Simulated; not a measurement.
# V_P (0) in a 54-atom cell of BP (F-43m), part 2 of 2

One charge state (0) of a vacancy in BP (F-43m), run in a cell of 54 host atoms with 1 P taken out.

Plane-wave PAW DFT, r2SCAN; relaxation and single points of a defect supercell.

So far: The starting structure; Relaxing the atoms, r2SCAN.

## Step 3: Single point

Level of this step: plane-wave PAW DFT, r2SCAN; single point of a neutral defect supercell on the structure relaxed with r2SCAN; PAW set soft_1.

This run also reports how far each state near the gap is spread, and the spin density at the nuclei.

Input file q0_M1.point/input.yaml:

```yaml
crystal:
  checkpoint: "../q0_M1.relax.run"
  host: checkpoint
basis:
  ecutwfc: 500
  xc_grid: 2
hamiltonian:
  xc: r2scan
  pseudopotentials: { kind: paw, paw: { folder: soft_1 } }
kpoints:
  mp_grid: { grid: [2, 2, 2], shift: [0.5, 0.5, 0.5] }
magnetization:
  spin_polarized: true
  initial_magnetization: 1
  spin_locking: { lock_magnetization: hard }
scf:
  occupations: { method: fixed }
  max_iter: 60
output:
  forces: true
  eigenvalues: true
  charged_corrections:
    epsilon: 9.31
    static_epsilon: 9.42
    defect_position: [0.25, 0.583333, 0.583333]
  eigenstates: { localisation: true }
  populations: true
  efg: {}
checkpoint:
  read: "../q0_M1.relax.run"
  write: "../q0_M1.point.run"
  compress: false
  write_wavefunctions: false
  write_every: 100000
```

On the command line:

```bash
$ dft run input.yaml --threads 4 --pin off --max-ram 7536MiB --backend cpu --events-out ev --progress --plain --runs-dir out
```

Numbers of over 12 decimals in the logs are rounded to 6 here.

What it wrote:

```text
[...]
Warning: at least one further symmetry operation maps every atom of the structure, as the run holds it, onto an atom to within 2.77e-5 (fractional), and is not used: no operation is sought that the atoms, as the run holds them, miss by more than 2.00e-5, [...]
[...]
crystal.checkpoint: the structure is that of <dir>, a `relax` run, at its step 5: its result, under r2scan at a charge of 0 e; 53 atoms read, 0 with a starting moment; crystal.structure_sha256 for this input is
[...]
Crystal: 53 atoms, lattice volume = 630.129 Å³
Basis set: ecut = 500 eV, 16049 PW (Γ), exchange–correlation on 144×144×144 points (8 copies of the dense FFT grid, shifted against one another)
Bands: 159, of which v1, the nominal top of the filled ones, is band 106 counted from 1 (105 counted from 0)
Symmetry: 1 space group operations
[...]
k-points: 4 of 8 (time reversal used)
[...]
Stability of the state it starts from, as read at its close in the collinear treatment: not read, because the mixer in use, unlike msr1, does not test its closes by its own steps (another_mixer); its run was given moments
Starting moments: Σ|m| = 1 μB on 53 of 53 sites; this step starts from the density that it was given
[...]
SCF iter   1: F=—  HF=-23985.659117 eV  |F-HF|=—  |Δ(HF+E_count)|=         —  Δρ=3.11e-7 (↑3.11e-7 ↓3.07e-7)  dr2=2.14e-9  dr2_τ=1.31e-11  dr2_m=6.93e-12  M=1.000 μB ∫|m|=1.184 μB  β_m=1.20  ethr=3.22e-12  ⟨swp⟩=3.5  Hψ=2985  notcnv=0
[...]
SCF iter   2: F=-23985.659117 eV  HF=-23985.659117 eV  |F-HF|=1.83e-9  |Δ(HF+E_count)|=   1.22e-9  Δρ=2.41e-7 (↑2.40e-7 ↓2.41e-7)  dr2=1.35e-9  dr2_τ=7.36e-12  dr2_m=1.53e-12  M=1.000 μB ∫|m|=1.184 μB  ethr=1.01e-12  ⟨swp⟩=2.4  Hψ=1760  notcnv=0
SCF 1 converged in 2 iterations: F = -23985.659117 eV  dr2 = 1.35e-9
[...]
this state was not tested for a lower state beside it, because the mixer in use, unlike msr1, does not test its closes by its own steps (another_mixer; see scf.mixing.algorithm and scf.lower_state_search)
SCF converged after 2 iterations
Magnetization: 1.0000 μB (106.0000 up, 105.0000 down)
Absolute magnetization: 1.1878 μB (∫|ρ↑−ρ↓|, with the PAW one-centre terms)
[...]
Per-site moments (μB) at R_I (Å): [(0.00199329, 0.810062), (-0.000774298, 0.810166), (0.00320438, 0.808287), [... 50 left out ...]
Free energy (F): -23985.659117 eV
[...]
Internal energy: -23985.659117 eV  (E = F + TS)
E sigma→0 (E₀):  -23985.659117 eV
Fermi energy:    9.955570 (↑ 9.955570, ↓ 8.670323) eV
[...]
--- Forces (eV/Å), atoms counted from 1 ---
  atom   1  B      0.00029958     0.00057292     0.00081569
  atom   2  P      0.00165149    -0.00159579    -0.00411332
  [... 1 atom left out ...]
  atom   4  P     -0.00847465    -0.00536371    -0.00819092
  [... 1 atom left out ...]
  atom   6  P      0.00752028     0.00702670    -0.00747376
  [... 4 atoms left out ...]
  atom  11  P      0.00223597     0.00226656    -0.00375067
  [... 4 atoms left out ...]
  atom  16  B      0.00375418    -0.00358926    -0.00043406
  [... 4 atoms left out ...]
  atom  21  P     -0.00727431     0.00578376     0.00640184
  [... 6 atoms left out ...]
  atom  28  B      0.00006546    -0.00285578     0.00139026
  [... 3 atoms left out ...]
  atom  32  B     -0.00294293    -0.00464320     0.00326092
  [... 1 atom left out ...]
  atom  34  B      0.00518425     0.00529474     0.00595533
  [... 10 atoms left out ...]
  atom  45  P     -0.00553272    -0.00540879    -0.00521498
  [... 1 atom left out ...]
  atom  47  P      0.00228336     0.00264020    -0.00259971
  [... 6 atoms left out ...]
  max |Σ_I F_I| component: 2.34e-3 eV/Å
--- PAW observables at the nuclei: V_zz in 10²¹ V/m², potentials from the cell's mean, atoms counted from 1 ---
  [... 6 lines on atoms farther from the defect left out ...]
  atom   4  P  V_zz =    +0.932979   η = 0.3853   by run symmetry: allowed
            electrostatic potential = -1494.707926 V   contact ρ = 16083.908848 e/Å³   contact ρ_s (e/Å³): all electrons +0.000179, valence +0.005404
  [... 2 lines on atoms farther from the defect left out ...]
  atom   6  P  V_zz =    +1.024872   η = 0.6780   by run symmetry: allowed
[...]
atom  11  P  V_zz =    +1.140200   η = 0.5987   by run symmetry: allowed
[...]
atom  16  B  V_zz =    +1.668229   η = 0.0200   by run symmetry: allowed
[...]
atom  21  P  V_zz =    +1.024727   η = 0.6763   by run symmetry: allowed
[...]
atom  28  B  V_zz =    +1.669334   η = 0.0205   by run symmetry: allowed
[...]
atom  32  B  V_zz =    +1.667898   η = 0.0203   by run symmetry: allowed
[...]
atom  34  B  V_zz =    +1.658146   η = 0.0002   by run symmetry: allowed
[...]
atom  45  P  V_zz =    +0.931725   η = 0.3850   by run symmetry: allowed
[...]
atom  47  P  V_zz =    +1.024624   η = 0.6711   by run symmetry: allowed
[...]
--- Band table (eV; the first three rows and the last of 8) ---
[...]
[... further k-points left out ...]
--- Löwdin populations: 53 sites ---
  site symbol       q [e]    m [muB]
     0      B      3.6322     0.0038
     1      P      4.3010    -0.0014
  [... 1 atom left out ...]
     3      P      4.2807    -0.0075
  [... 1 atom left out ...]
     5      P      4.2802    -0.0107
  [... 4 atoms left out ...]
    10      P      4.2770    -0.0077
  [... 4 atoms left out ...]
    15      B      3.5373     0.2387
  [... 4 atoms left out ...]
    20      P      4.2802    -0.0107
  [... 6 atoms left out ...]
    27      B      3.5376     0.2390
  [... 3 atoms left out ...]
    31      B      3.5373     0.2387
  [... 1 atom left out ...]
    33      B      3.5445     0.1719
  [... 10 atoms left out ...]
    44      P      4.2808    -0.0075
  [... 1 atom left out ...]
    46      P      4.2803    -0.0107
  [... 6 atoms left out ...]
  spilling = 0.008735 (of n_electrons = 211.000000)
```

Elapsed: 53 s, on 4 threads of Intel Xeon Platinum 8259CL at 2.50GHz (Skylake/Cascade Lake), shared host; peak memory 2.9 GiB; 3.2 min of CPU time.

From eigenstates.tsv, first k-point; energies on the run's zero. The participation number counts the atoms that a state is spread over, of 53; bands count from 0.

```tsv
spin	band	energy (eV)	occupation	participation	largest share on	share
down	99	7.557	1.00	46.8	B30	0.03
down	100	7.557	1.00	46.8	B22	0.03
down	101	7.663	1.00	46.0	B9	0.04
down	102	8.008	1.00	10.8	B34	0.15
down	103	8.384	1.00	47.1	B9	0.03
down	104	8.384	1.00	47.1	B9	0.03
down	105	10.415	0.00	9.0	B34	0.31
down	106	10.700	0.00	44.8	B28	0.07
down	107	10.700	0.00	44.8	B32	0.07
down	108	10.903	0.00	46.8	B34	0.05
down	109	11.001	0.00	30.7	B28	0.12
up	100	7.536	1.00	46.4	B10	0.03
up	101	7.536	1.00	46.4	B14	0.03
up	102	7.648	1.00	46.5	B34	0.05
up	103	8.342	1.00	45.9	B9	0.03
up	104	8.342	1.00	45.9	B9	0.03
up	105	9.956	1.00	6.1	B34	0.38
up	106	10.336	0.00	8.6	B28	0.30
up	107	10.336	0.00	8.6	B32	0.25
up	108	10.819	0.00	48.6	B28	0.05
up	109	10.819	0.00	48.6	B16	0.04
up	110	10.859	0.00	49.3	B34	0.03
```

Under r2SCAN at the first k-point of a 2×2×2 shifted mesh, the highest filled state is spin up, spread over 6 of 53 atoms, and the lowest empty one, 0.38 eV above it, is spin up, spread over 9 of 53 atoms.

Valence electrons by atom (Löwdin), nearest atoms first, with the excess over far atoms of the same element, which can also hold differences between inequivalent host sites (the log counts sites from 0):

```tsv
atom	distance from the centre (Å)	electrons	excess
B28	2.10	3.538	-0.084
B16	2.11	3.537	-0.084
B32	2.11	3.537	-0.084
B34	2.13	3.545	-0.077
P6	3.18	4.280	-0.022
P4	3.18	4.281	-0.021
P21	3.18	4.280	-0.022
P47	3.19	4.280	-0.021
```

The largest moments in the atoms' spheres: B28 0.09, B32 0.09, B16 0.09, B34 0.08, B18 0.01, B40 0.01 μB.

Contact couplings A = (2/3) μ0 ge μB gN μN ρs / (2S h), for each element's most abundant magnetic isotope:

```tsv
atom	isotope	distance from the centre (Å)	contact spin density (e/Å³)	A (MHz)
B32	11B	2.11	0.471	100.2
B16	11B	2.11	0.471	100.1
B28	11B	2.10	0.470	99.9
B34	11B	2.13	0.379	80.5
B18	11B	4.94	0.162	34.5
B40	11B	4.94	0.162	34.5
B48	11B	4.94	0.162	34.5
B22	11B	4.94	0.127	27.0
B52	11B	4.94	0.127	27.0
B30	11B	4.94	0.127	27.0
```

From the caveats of place-levels on the r2SCAN run of this state at a 2×2×2 shifted mesh, each cut to its opening words:

- charge 0 (1 μB): its alignment with the host at atomic sites is doubtful: the mean over the far sites moves by -0.1084 eV from their farther parts to their nearer, more than [...]
- charge 0 (1 μB): flagged: stability check not made

## Step 4: Summary of results

```
charge                                                                 : 0
total moment                                                           : 1.00 μB, locked in the input
energy gained in the first finished relaxation of this state as set up : 1.83 eV, from the randomly displaced start
largest displacement from the ideal sites                              : 0.16 Å
atoms nearest to the centre                                            : B 2.10, B 2.11, B 2.11, B 2.13, P 3.18, P 3.18, P 3.18, P 3.19, P 3.19, P 3.19, P 3.19, P 3.19, P 3.19, P 3.19 Å
highest filled state at the first k-point                              : spin up, spread over 6 of 53 atoms
lowest empty state at the first k-point                                : 0.38 eV above it, spin up, spread over 9 of 53 atoms
largest contact hyperfine coupling                                     : 100 MHz (11B, B32)
```

At charge 0 the cell relaxes by 1.83 eV from its start (a figure that depends in part on that start) in its first finished relaxation; after the last one (r2SCAN) atoms stand up to 0.16 Å from the ideal sites; at the first k-point the highest filled state is spread over 6 of 53 atoms and the lowest empty one lies 0.38 eV above it. place-levels (r2SCAN) holds charge 0 at 1 μB, and puts (+1/0) at 0.60 eV and (0/−1) at 1.41 eV above the valence top, with a gap of 1.41 eV. The energy fell by 1.831 eV from the randomly displaced start; against the sites as typed, B34 ends farthest off, by 0.16 Å, once the mean shift is taken out. Keep in mind: r2SCAN makes the gap too small and tends to spread out bound carriers.

[Logs are printed without paths, hosts, clocks, repeated set-up lines and the standing remarks that a program may print on its own settings, such as how far it seeks lower states.]

[Hosts, paths, dates, database ids (printed as entryN), source tags and the programs' standing remarks are cut or masked in the printed files.]

[A defect's name tells the site on which it was built; relaxed atoms can leave that site.]

[For some hosts the program warned that the k-mesh of the response run may be too coarse for force constants and the static dielectric constant; such warnings are not shown here.]
